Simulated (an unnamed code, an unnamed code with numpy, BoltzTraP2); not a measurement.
# Band extrema and thermoelectric coefficients of InP, part 2 of 2

Wanted: the gap, valleys, effective masses and constant-relaxation-time transport of InP.

unnamed code; DFT LDA, scalar-relativistic, plane waves, PAW.

So far, gap on the ground-state mesh (eV): step 2 (a first look on a coarse mesh) 0.478; step 3 (k-mesh 10×10×10, smearing width 0.02 eV) 0.482.

The database entry behind the starting cell differs from later determinations by our own check (0.1 to 0.3 % short, probably kX units), so it need not match the best structure at ambient conditions.

## (5) Effective masses

Central differences along 13 directions give the curvature at each extremum. Two step lengths are used, which the caption names.

input.yaml reads:

```yaml
crystal:
  lattice:
    - [0.0, 2.9305, 2.9305]
    - [2.9305, 0.0, 2.9305]
    - [2.9305, 2.9305, 0.0]
  atoms:
    - { symbol: In, position: [0.0, 0.0, 0.0] }
    - { symbol: P, position: [0.75, 0.75, 0.75] }
kpoints:
  mp_grid: { grid: [10, 10, 10] }
hamiltonian:
  xc: lda
scf:
  occupations: { method: gaussian, width: 0.01 }
  n_extra_bands: 8
output:
  eigenvalues: true
  eigenstates:
    kpoints:
      - [0.0, 0.0, 0.0]
      - [0.0, 0.003731228, 0.003731228]
      - [0.003731228, 0.0, 0.003731228]
      - [0.003731228, 0.003731228, 0.0]
      - [0.002638377, 0.002638377, 0.005276754]
      - [-0.002638377, 0.002638377, 0.0]
      - [0.002638377, 0.005276754, 0.002638377]
      - [-0.002638377, 0.0, 0.002638377]
      [... 151 more points cut here ...]
checkpoint:
  read: start.run
  write: ck
  compress: false
  write_wavefunctions: false
  write_every: 100000
```

On the command line:

```
dft run input.yaml --threads 4 --pin off --max-ram 9216MiB --backend cpu --events-out ev --progress --plain --runs-dir out
```

Numbers of over 12 decimals in the logs are rounded to 6 here.

The program printed:

```text
[...]
Crystal: 2 atoms, lattice volume = 50.333 Å³
Basis set: ecut = 420 eV, 941 PW (Γ)
Bands: 17, of which v1, the nominal top of the filled ones, is band 9 counted from 1 (8 counted from 0)
Symmetry: 24 space group operations
[...]
k-points: 47 of 1000 (time reversal used)
[...]
SCF iter   3: F=-6183.549331 eV  HF=-6183.549331 eV  |F-HF|=5.82e-11  |Δ(HF+E_count)|=  8.51e-10  Δρ=5.91e-7  dr2=1.49e-10  ethr=1.26e-11  ⟨swp⟩=1.1  Hψ=2026  notcnv=0
SCF 1 converged in 3 iterations: F = -6183.549331 eV  dr2 = 1.49e-10
[...]
SCF converged after 3 iterations
Free energy (F): -6183.549331 eV
[...]
Internal energy: -6183.549331 eV  (E = F + TS)
E sigma→0 (E₀):  -6183.549331 eV
Fermi energy:    6.982608 eV
[...]
--- Band table (eV; the first three rows and the last of 47) ---
  k-point 0: bands = [... 5 lower, -4.8165, 6.7414, 6.7414, 6.7414, 7.2236, 10.7000, 10.7000, 10.7000, ... 4 higher]
  k-point 1: bands = [... 5 lower, -4.7006, 5.5095, 6.6136, 6.6136, 8.0718, 10.7593, 10.8897, 10.8897, ... 4 higher]
  k-point 2: bands = [... 5 lower, -4.3672, 3.9675, 6.3253, 6.3253, 8.3924, 11.2691, 11.2691, 11.3740, ... 4 higher]
  k-point 46: bands = [... 5 lower, -2.3188, 0.9988, 3.7933, 3.8171, 10.4038, 10.6557, 12.7376, 13.1745, ... 4 higher]
```

Elapsed: 2.9 s, on 4 threads of Intel Xeon Platinum 8259CL at 2.50GHz (Skylake/Cascade Lake), shared host; peak memory 0.42 GiB.

This step gave:

```yaml
gap: 0.4823 eV
least_direct_gap_at_the_extrema: 0.4823 eV
```

Principal masses from central differences at 0.008 and 0.03 1/Å; none where several bands meet, where no mass tensor could be fitted or where the gap at the point is too small for a parabola. Band extrema:

| band | point | k1 | k2 | k3 | valleys in the zone | degeneracy | E - E_VBM (eV) | direct gap there (eV) | m1 (m_e) | m2 (m_e) | m3 (m_e) | DOS mass of one valley (m_e) | conductivity mass (m_e) | non-parabolicity (1/eV) |
| --- | --- | --- | --- | --- | --- | --- | --- | --- | --- | --- | --- | --- | --- | --- |
| conduction | Γ | 0 | 0 | 0 | 1 | 1 | 0.4823 | 0.4823 | 0.0389 | 0.0389 | 0.0389 | 0.0389 | 0.0389 | 2 |
| conduction | L | 0 | 0 | -0.5 | 4 | 1 | 1.308 | 2.298 | 0.132 | 0.132 | 2.15 | 0.335 | 0.192 | - |
| valence | Γ | 0 | 0 | 0 | 1 | 3 | 0 | 0.4823 | - | - | - | - | - | - |

Cartesian directions of the cell. Directional masses, by row:

| band | point | branch from the edge | offset from the edge (eV) | m along 100 (m_e) | m along 010 (m_e) | m along 001 (m_e) | m along 110 (m_e) | m along 101 (m_e) | m along 011 (m_e) | m along 111 (m_e) |
| --- | --- | --- | --- | --- | --- | --- | --- | --- | --- | --- |
| conduction | Γ | 1 | 0 | 0.0389 | 0.0389 | 0.0389 | 0.039 | 0.039 | 0.039 | 0.0389 |
| conduction | L | 1 | 0 | 0.192 | 0.192 | 0.192 | 0.353 | 0.132 | 0.132 | 0.147 |
| valence | Γ | 1 | 0 | 0.412 | 0.412 | 0.412 | 2.5 | 2.5 | 2.5 | 0.944 |
| valence | Γ | 2 | 0 | 0.412 | 0.412 | 0.412 | 0.411 | 0.411 | 0.411 | 0.944 |
| valence | Γ | 3 | 0 | 0.0386 | 0.0386 | 0.0386 | 0.0357 | 0.0357 | 0.0357 | 0.035 |

Band alignment, in eV, zero at the valence-band maximum:

|  | energy (eV) |
| --- | --- |
| conduction Γ | 0.48 |
| conduction L | 1.31 |
| valence Γ | 0.00 |
| valence Γ | 0.00 |
| valence Γ | 0.00 |

The refined gap is 0.482 eV, within a few meV of the value on the ground-state mesh. The valence top is threefold here, which spin–orbit coupling would split.

## (6) Transport from the interpolated bands

The bands are interpolated by star functions and summed on a fine mesh. With rigid bands and one relaxation time τ, the Seebeck coefficient is free of τ and the conductivities scale with it.

This step: DFT LDA, scalar-relativistic, plane waves, PAW (unnamed code with numpy post-processing).

This step gave:

```
hole density-of-states mass at 300 K     : 1.34 m_e, all valleys
electron density-of-states mass at 300 K : 0.0543 m_e, all valleys; rough where light
gap used                                 : 0.4823 eV
```

Rigid bands, constant relaxation time; rows that the mesh does not resolve are left out; x, y and z agree. Transport, by row:

| T (K) | doping (cm^-3, + holes) | mu - E_VBM (eV) | S x (uV/K) | sigma/tau x (1/(Ω m s)) | kappa_e/tau x (W/(m K s)) | S² sigma/tau x (W/(m K² s)) | R_H, B along z (cm³/C) | Lorenz number (1e-8 V²/K²) | conductivity mass (m_e) | minority/majority carriers | mean S with tau ~ 1/DOS (uV/K) |
| --- | --- | --- | --- | --- | --- | --- | --- | --- | --- | --- | --- |
| 300 | -1.00e21 | 1.58 | -34.3 | 1.02e20 | 7.61e14 | 1.20e11 | -0.0049 | 2.48 | 0.275 | 1.10e-28 | 2.6 |
| 300 | -3.00e20 | 1.388 | -50.6 | 3.46e19 | 2.63e14 | 8.86e10 | -0.0175 | 2.54 | 0.245 | 6.30e-25 | 15 |
| 300 | -1.00e20 | 1.191 | -17.6 | 1.42e19 | 1.08e14 | 4.39e9 | -0.059 | 2.52 | 0.198 | 3.90e-21 | 9.1 |
| 300 | -3.00e19 | 0.9176 | -22.7 | 7.02e18 | 5.11e13 | 3.63e9 | -0.207 | 2.43 | 0.12 | 5.00e-16 | -4.6 |
| 300 | 1.00e17 | 0.1542 | 750.5 | 6.14e15 | 3.40e10 | 3.46e9 | 75.6 | 1.85 | 0.459 | 9.80e-6 | 679.3 |
| 300 | 1.00e18 | 0.0945 | 552.4 | 6.14e16 | 3.34e11 | 1.88e10 | 7.56 | 1.81 | 0.459 | 9.70e-8 | 496.8 |
| 300 | 3.00e18 | 0.0656 | 458 | 1.85e17 | 1.00e12 | 3.87e10 | 2.51 | 1.81 | 0.458 | 1.10e-8 | 403.3 |
| 300 | 1.00e19 | 0.0331 | 355.2 | 6.19e17 | 3.36e12 | 7.81e10 | 0.746 | 1.81 | 0.456 | 9.00e-10 | 302.9 |
| 300 | 3.00e19 | 6.00e-4 | 263 | 1.88e18 | 1.02e13 | 1.30e11 | 0.242 | 1.8 | 0.45 | 8.60e-11 | 216.9 |
| 300 | 1.00e20 | -0.0437 | 165.3 | 6.42e18 | 3.56e13 | 1.75e11 | 0.0683 | 1.85 | 0.439 | 4.60e-12 | 133 |
| 300 | 3.00e20 | -0.1079 | 88 | 1.91e19 | 1.21e14 | 1.48e11 | 0.0212 | 2.11 | 0.443 | 1.30e-13 | 62 |
| 300 | 1.00e21 | -0.2432 | 43 | 5.76e19 | 4.09e14 | 1.07e11 | 0.0057 | 2.37 | 0.489 | 2.10e-16 | 24.5 |
| 600 | -3.00e20 | 1.366 | -89 | 3.42e19 | 5.85e14 | 2.71e11 | -0.0176 | 2.85 | 0.247 | 1.30e-12 | 44.7 |
| 600 | -1.00e20 | 1.17 | -48.9 | 1.42e19 | 2.61e14 | 3.41e10 | -0.0598 | 3.05 | 0.198 | 1.80e-10 | 24.1 |
| 600 | -3.00e19 | 0.9052 | -48.1 | 6.82e18 | 9.75e13 | 1.58e10 | -0.211 | 2.38 | 0.124 | 1.00e-7 | -3.3 |
| 600 | -1.00e19 | 0.7201 | -79.7 | 3.15e18 | 4.14e13 | 2.00e10 | -0.641 | 2.19 | 0.0896 | 1.10e-5 | -23.6 |
| 600 | -1.00e18 | 0.4994 | -218.1 | 4.16e17 | 5.11e12 | 1.98e10 | -6.33 | 2.05 | 0.0683 | 0.0076 | -172.5 |
| 600 | -1.00e17 | 0.3914 | -303.5 | 7.29e16 | 4.15e12 | 6.71e9 | -35.2 | 9.49 | - | 0.38 | -321.6 |
| 600 | 1.00e17 | 0.3412 | -111.6 | 3.72e16 | 7.18e12 | 4.64e8 | -50.5 | 32.1 | - | 0.39 | -397.8 |
| 600 | 1.00e18 | 0.2468 | 549.6 | 6.73e16 | 4.51e12 | 2.03e10 | 3.03 | 11.2 | 0.423 | 0.01 | -419.4 |
| 600 | 3.00e18 | 0.1902 | 527.7 | 1.88e17 | 3.33e12 | 5.24e10 | 2.06 | 2.94 | 0.449 | 0.0012 | -19.1 |
| 600 | 1.00e19 | 0.127 | 433.2 | 6.23e17 | 6.93e12 | 1.17e11 | 0.657 | 1.85 | 0.453 | 1.00e-4 | 316.6 |
| 600 | 3.00e19 | 0.0674 | 340.1 | 1.87e18 | 1.99e13 | 2.16e11 | 0.219 | 1.77 | 0.453 | 1.10e-5 | 288.5 |
| 600 | 1.00e20 | -0.0044 | 239.2 | 6.21e18 | 6.76e13 | 3.56e11 | 0.0644 | 1.81 | 0.453 | 8.10e-7 | 197.6 |
| 600 | 3.00e20 | -0.0879 | 153.7 | 1.83e19 | 2.15e14 | 4.33e11 | 0.0206 | 1.96 | 0.461 | 5.40e-8 | 115.4 |
| 600 | 1.00e21 | -0.2339 | 82.8 | 5.69e19 | 7.53e14 | 3.90e11 | 0.00559 | 2.2 | 0.495 | 9.50e-10 | 50.6 |
| 900 | -1.00e20 | 1.131 | -88.8 | 1.42e19 | 4.60e14 | 1.12e11 | -0.0612 | 3.6 | 0.198 | 1.10e-6 | 30.2 |
| 900 | -3.00e19 | 0.8813 | -79.2 | 6.51e18 | 1.53e14 | 4.08e10 | -0.219 | 2.62 | 0.13 | 8.90e-5 | -8.6 |
| 900 | -1.00e19 | 0.6935 | -118.1 | 2.91e18 | 5.92e13 | 4.06e10 | -0.659 | 2.26 | 0.097 | 0.003 | -50.3 |
| 900 | -3.00e18 | 0.55 | -178.3 | 1.10e18 | 2.99e13 | 3.49e10 | -2.02 | 3.03 | - | 0.06 | -130 |
| 900 | -1.00e18 | 0.4749 | -192.5 | 5.66e17 | 3.47e13 | 2.10e10 | -3.9 | 6.81 | - | 0.33 | -188.2 |
| 900 | -1.00e17 | 0.4337 | -155 | 3.97e17 | 4.51e13 | 9.53e9 | -5.13 | 12.6 | - | 0.89 | -225.2 |
| 900 | 1.00e17 | 0.4246 | -137.7 | 3.70e17 | 4.79e13 | 7.01e9 | -5.32 | 14.4 | - | 0.9 | -233.4 |
| 900 | 1.00e18 | 0.3871 | -19.8 | 2.96e17 | 5.92e13 | 1.17e8 | -5.2 | 22.2 | - | 0.36 | -269.2 |
| 900 | 3.00e18 | 0.3291 | 253.7 | 2.98e17 | 6.08e13 | 1.92e10 | -1.95 | 22.7 | - | 0.083 | -316.4 |
| 900 | 1.00e19 | 0.241 | 433.5 | 6.41e17 | 3.68e13 | 1.20e11 | 0.353 | 6.38 | 0.444 | 0.0089 | -284 |
| 900 | 3.00e19 | 0.1541 | 384.5 | 1.82e18 | 3.86e13 | 2.69e11 | 0.195 | 2.36 | 0.466 | 9.80e-4 | 39.5 |
| 900 | 1.00e20 | 0.0531 | 288.2 | 5.99e18 | 1.01e14 | 4.98e11 | 0.0609 | 1.88 | 0.471 | 8.00e-5 | 205.8 |
| 900 | 3.00e20 | -0.0537 | 200.2 | 1.77e19 | 3.05e14 | 7.08e11 | 0.0198 | 1.91 | 0.478 | 6.80e-6 | 151.8 |
| 900 | 1.00e21 | -0.2171 | 117.8 | 5.58e19 | 1.05e15 | 7.74e11 | 0.00543 | 2.1 | 0.505 | 2.50e-7 | 76.6 |

Mean of the diagonal. The Seebeck coefficient by p-type doping:

| p-type doping (cm^-3) | 300 K (μV/K) | 600 K (μV/K) | 900 K (μV/K) |
| --- | --- | --- | --- |
| 1.0e17 | 750 | -112 | -138 |
| 1.0e18 | 552 | 550 | -19.8 |
| 3.0e18 | 458 | 528 | 254 |
| 1.0e19 | 355 | 433 | 434 |
| 3.0e19 | 263 | 340 | 384 |
| 1.0e20 | 165 | 239 | 288 |
| 3.0e20 | 88 | 154 | 200 |
| 1.0e21 | 43 | 82.8 | 118 |

The density of states by energy, zero at the valence-band maximum; read off at these points:

| energy (eV) | density of states (states/eV/cell) |
| --- | --- |
| -1.5 | 1.62 |
| -1.4 | 1.59 |
| -1.3 | 1.54 |
| -1.2 | 1.54 |
| -1.1 | 1.52 |
| -1.0 | 1.51 |
| -0.9 | 1.06 |
| -0.8 | 0.925 |
| -0.7 | 0.764 |
| -0.6 | 0.637 |
| -0.5 | 0.519 |
| -0.4 | 0.455 |
| -0.3 | 0.371 |
| -0.2 | 0.283 |
| -0.1 | 0.176 |
| 0.0 | 0.017 |
| 0.1 | 0 |
| 0.2 | 0 |
| 0.3 | 0 |
| 0.4 | 0 |
| 0.5 | 0.001 |
| 0.6 | 0.00300 |
| 0.7 | 0.00300 |
| 0.8 | 0.007 |
| 0.9 | 0.006 |
| 1.0 | 0.008 |
| 1.1 | 0.019 |
| 1.2 | 0.0190 |
| 1.3 | 0.026 |
| 1.4 | 0.116 |
| 1.5 | 0.168 |
| 1.6 | 0.281 |
| 1.7 | 0.501 |
| 1.8 | 0.557 |
| 1.9 | 0.710 |

The hot, lightly doped rows show conduction by both carriers. Its onset is set by the gap, which a semilocal level does not get right.

Settings: bands on 20×20×20 points, 1607 star functions (5 a point), sums on 120×120×120; no shift of the gap.

The thermal density-of-states mass of electrons, 0.054 mₑ, differs from 0.039 mₑ from the curvature and the valley count: the sum on the mesh is rough for so light a band.

## (7) BoltzTraP2

A public code on the same bands checks the own sums.

This step: DFT LDA, scalar-relativistic, plane waves, PAW; rigid bands, constant relaxation time (BoltzTraP2 26.3.1).

On the command line:

```
btp2 -vv -n 4 interpolate -m 10 -e -0.1 -E 0.1 boltztrap.boltztrap
btp2 -vv -n 4 integrate interpolation.bt2 200:900:200
```

The program printed:

```text
[... loader messages cut ...]
INFO    │ successfully loaded a VASP calculation
INFO    │ Fermi energy: 0.256606
INFO    │ Number of independent second-order linear response tensors: 1
INFO    │ Nvalence (before BANDANA) = 18.0
INFO    │ BANDANA output
INFO    │ 6 0.031847 0.247740 True
INFO    │ 7 0.120850 0.247740 True
INFO    │ 8 0.138442 0.247740 True
INFO    │ 9 0.265464 0.401340 True
INFO    │ 10 0.325533 0.432844 True
INFO    │ Nvalence (after BANDANA chops off low and high lying bands) = 6.0
INFO    │ there are 256 irreducible k points in the input
INFO    │ 2560 irreducible k points have been requested
INFO    │ 48 unique rotations
INFO    │ 122880 total k points in the sphere
INFO    │ 2934 irreducible k points have been generated
INFO    │ the interpolation took 1.75 s
INFO    │ about to save the results to <dir>
INFO    │ saving the results took 0.265 s
INFO    │ successfully loaded a BT2 calculation
INFO    │ Fermi energy: 0.256606
INFO    │ sucessfully loaded interpolation.bt2
INFO    │ rebuilding the bands took 2.09 s
INFO    │ computing the DOS took 1.2 s
INFO    │ smoothing the DOS took 0.0012 s
INFO    │ Temperatures: [200. 400. 600. 800.]
INFO    │ Fermi level from DFT: 0.256606
INFO    │ Refined Fermi level: 0.256503
INFO    │ Intrinsic chemical potential for each T: [0.25650278 0.25650278 0.26121668 0.26275195]
INFO    │ Chemical potentials: [0.05514806 0.05546465 0.05578125 ... 0.4094184  0.409735   0.41005159]
INFO    │ computing the FD moments took 0.996 s
INFO    │ trace output file: interpolation.trace
INFO    │ conductivity/seebeck output file: interpolation.condtens
INFO    │ Hall coefficient output file: interpolation.halltens
INFO    │ JSON output file: interpolation.btj
```

Run time: 12 s. Hardware: 4 threads; peak memory 0.72 GiB.

Resolved: 1.6 or more steps of the interpolation mesh to the thermal or Fermi wavevector, and some 400 points in the thermal shell; interpolated between the rows of .condtens and .halltens to the stated doping; x, y and z agree. Transport, by row, the first 40 of 48 rows:

| T (K) | doping (cm^-3, + holes) | mu - E_VBM (eV) | S x (uV/K) | sigma/tau x (1/(Ω m s)) | kappa_e/tau x (W/(m K s)) | R_H xyz, B along z (cm³/C) | resolved by the mesh |
| --- | --- | --- | --- | --- | --- | --- | --- |
| 200 | -1.00e21 | 1.583 | -20.9 | 1.04e20 | 4.97e14 | -0.00471 | yes |
| 200 | -3.00e20 | 1.391 | -26.7 | 3.74e19 | 1.55e14 | -0.0162 | no |
| 200 | -1.00e20 | 1.191 | 11.3 | 1.50e19 | 6.53e13 | -0.0564 | no |
| 200 | -3.00e19 | 0.9175 | -2.3 | 8.26e18 | 2.95e13 | -0.181 | no |
| 200 | -1.00e19 | 0.744 | -74.5 | 3.76e18 | 1.14e13 | -0.537 | no |
| 200 | -1.00e18 | 0.5443 | -57 | 5.38e17 | 1.73e12 | -5.67 | no |
| 200 | 1.00e18 | 0.0515 | 504.6 | 5.69e16 | 2.32e11 | 7.12 | yes |
| 200 | 1.00e19 | 0.0091 | 310.1 | 5.82e17 | 2.32e12 | 0.725 | yes |
| 200 | 3.00e19 | -0.0151 | 221.5 | 1.82e18 | 6.94e12 | 0.251 | yes |
| 200 | 1.00e20 | -0.0514 | 125.9 | 6.50e18 | 2.47e13 | 0.0798 | no |
| 200 | 3.00e20 | -0.1111 | 58.6 | 1.88e19 | 8.62e13 | 0.0184 | no |
| 200 | 1.00e21 | -0.2444 | 25.3 | 5.70e19 | 2.82e14 | 0.00507 | yes |
| 400 | -1.00e21 | 1.576 | -45.8 | 1.02e20 | 1.01e15 | -0.00489 | yes |
| 400 | -3.00e20 | 1.382 | -64.4 | 3.45e19 | 3.58e14 | -0.0175 | yes |
| 400 | -1.00e20 | 1.186 | -24.1 | 1.44e19 | 1.50e14 | -0.0588 | yes |
| 400 | -3.00e19 | 0.9131 | -30.8 | 7.17e18 | 6.32e13 | -0.203 | no |
| 400 | -1.00e19 | 0.7317 | -65 | 3.22e18 | 2.92e13 | -0.63 | no |
| 400 | -1.00e18 | 0.5288 | -164.8 | 4.51e17 | 3.72e12 | -6.27 | no |
| 400 | 1.00e18 | 0.1424 | 584.7 | 6.19e16 | 4.44e11 | 7.06 | yes |
| 400 | 1.00e19 | 0.0614 | 387.1 | 6.21e17 | 4.35e12 | 0.706 | yes |
| 400 | 3.00e19 | 0.0201 | 293.5 | 1.88e18 | 1.32e13 | 0.235 | yes |
| 400 | 1.00e20 | -0.0331 | 193.7 | 6.31e18 | 4.65e13 | 0.0683 | yes |
| 400 | 3.00e20 | -0.103 | 114.1 | 1.86e19 | 1.54e14 | 0.0205 | yes |
| 400 | 1.00e21 | -0.2407 | 55.7 | 5.73e19 | 5.32e14 | 0.00552 | yes |
| 600 | -1.00e21 | 1.564 | -68.4 | 1.00e20 | 1.47e15 | -0.00491 | yes |
| 600 | -3.00e20 | 1.366 | -88.8 | 3.41e19 | 5.86e14 | -0.0177 | yes |
| 600 | -1.00e20 | 1.17 | -49.2 | 1.43e19 | 2.60e14 | -0.0597 | yes |
| 600 | -3.00e19 | 0.904 | -48 | 6.85e18 | 9.60e13 | -0.211 | no |
| 600 | -1.00e19 | 0.7195 | -82.2 | 3.12e18 | 4.12e13 | -0.642 | no |
| 600 | -1.00e18 | 0.5005 | -217.8 | 4.19e17 | 5.15e12 | -6.28 | no |
| 600 | 1.00e18 | 0.2469 | 550.5 | 6.67e16 | 4.45e12 | 3.06 | yes |
| 600 | 1.00e19 | 0.1271 | 433.4 | 6.18e17 | 6.91e12 | 0.66 | yes |
| 600 | 3.00e19 | 0.0675 | 340.3 | 1.85e18 | 1.98e13 | 0.22 | yes |
| 600 | 1.00e20 | -0.0044 | 239.6 | 6.16e18 | 6.76e13 | 0.0646 | yes |
| 600 | 3.00e20 | -0.0879 | 154.6 | 1.82e19 | 2.14e14 | 0.0205 | yes |
| 600 | 1.00e21 | -0.2338 | 82.5 | 5.68e19 | 7.51e14 | 0.00554 | yes |
| 800 | -1.00e21 | 1.549 | -88.7 | 9.81e19 | 1.90e15 | -0.00493 | yes |
| 800 | -3.00e20 | 1.344 | -111.1 | 3.38e19 | 8.28e14 | -0.0178 | yes |
| 800 | -1.00e20 | 1.146 | -75.4 | 1.42e19 | 3.91e14 | -0.0607 | yes |
| 800 | -3.00e19 | 0.8899 | -67.5 | 6.62e18 | 1.31e14 | -0.216 | yes |

Where its mesh resolves the carriers it lies within 1 µV/K of the own sums, in the mean over directions.

## (8) Transport again, with the gap or the interpolation changed

A gap that is too small overstates the minority carriers when hot, so the conduction bands are shifted up rigidly.

This step: DFT LDA, scalar-relativistic, plane waves, PAW (unnamed code with numpy post-processing).

Numbers from this step:

| Item | Value |
| --- | --- |
| gap used | 1.42 eV |

Mean of the diagonal. Table of Seebeck coefficient by n-type doping:

| n-type doping (cm^-3) | 300 K (μV/K) | 600 K (μV/K) | 900 K (μV/K) |
| --- | --- | --- | --- |
| 1.0e17 | - | -410 | -470 |
| 1.0e18 | - | -220 | -277 |
| 3.0e18 | - | - | -193 |
| 1.0e19 | - | -79.7 | -119 |
| 3.0e19 | -22.7 | -48.1 | -79.2 |
| 1.0e20 | -17.6 | -48.9 | -88.8 |
| 3.0e20 | -50.6 | -89 | - |
| 1.0e21 | -34.3 | - | - |

Mean of the diagonal. Table of Seebeck coefficient by p-type doping:

| p-type doping (cm^-3) | 300 K (μV/K) | 600 K (μV/K) | 900 K (μV/K) |
| --- | --- | --- | --- |
| 1.0e17 | 751 | 831 | 875 |
| 1.0e18 | 552 | 632 | 683 |
| 3.0e18 | 458 | 538 | 588 |
| 1.0e19 | 355 | 434 | 484 |
| 3.0e19 | 263 | 340 | 390 |
| 1.0e20 | 165 | 239 | 289 |
| 3.0e20 | 88 | 154 | 200 |
| 1.0e21 | 43 | 82.8 | 118 |

Settings: bands on 20×20×20 points, 1607 star functions (5 a point), sums on 120×120×120; conduction bands shifted by 0.94 eV, to a gap of 1.42 eV (a typed value near the measured gaps).

For p-type 1e18 cm⁻³ at 900 K the Seebeck coefficient goes from -20 to 683 µV/K.

## (9) Outcome

```json
{"gap": "0.482 eV, direct", "valence-band maximum": "Γ", "conduction-band minimum": "Γ", "electron masses (mₑ)": "0.0389, 0.0389, 0.0389", "hole masses along [100], from the top branch down (mₑ)": "0.412, 0.412, 0.0386", "hole masses along [111], from the top branch down (mₑ)": "0.944, 0.944, 0.035", "Seebeck coefficient at 300 K, p-type 1e19 cm⁻³ (x, y, z)": "355, 355, 355 µV/K"}
```

InP has a direct gap of 0.48 eV at this level, from Γ to Γ, with conductivity masses of 0.039 mₑ (from the curvature) for electrons and 0.46 mₑ (thermal average) for holes. The conduction valley is nearly isotropic. It turns non-parabolic quickly (2 per eV), so the mass rises with filling. The valence top is 3-fold degenerate, so holes have several branches whose masses depend on direction. Spin–orbit coupling, left out here, would split a branch off, which lowers the hole density of states and the p-type Seebeck coefficient. At 1e20 cm⁻³ and 300 K the power factor over τ is larger for holes, by a factor of 40; equal relaxation times are assumed, which favours heavy bands. At low doping and high temperature, carriers excited across this gap cut the Seebeck coefficient and raise the Lorenz number. BoltzTraP2 and the finer own interpolation differ by 0 µV/K in the median over 8 shared points, 1 at most. In a two-band k·p picture mₑ/m* = 1 + E_P/E_g, which gives a Kane energy of 12 eV: the mass scales with the gap, so a level that opens the gap makes the electrons heavier. Between 1e17 and 1e18 cm⁻³ the Seebeck coefficient of holes falls by 198 µV/K, the (k/e) ln 10 = 198 µV/K a decade of a non-degenerate gas. The Lorenz number goes from 1.85 there (1.86 for one parabolic band at constant τ) to 2.37 at 1e21 cm⁻³, near the degenerate limit of 2.44, in 1e-8 V²/K². Semilocal functionals usually give gaps that are too small, and light masses that are too light along with them. Spin–orbit coupling is left out, which can shift and split bands of the heavier elements. The cell is held at the given size, where this functional leaves a pressure of -1.2 GPa; gaps, masses and elastic constants belong to that cell.

[Launcher and loader lines and one remark on files are left out of these logs.]

[Logs are printed without paths, hosts, clocks, repeated set-up lines and the standing remarks that a program may print on its own settings, such as how far it seeks lower states.]

[Hosts, paths, dates, database ids (printed as entryN), source tags and the programs' standing remarks are cut or masked in the printed files.]
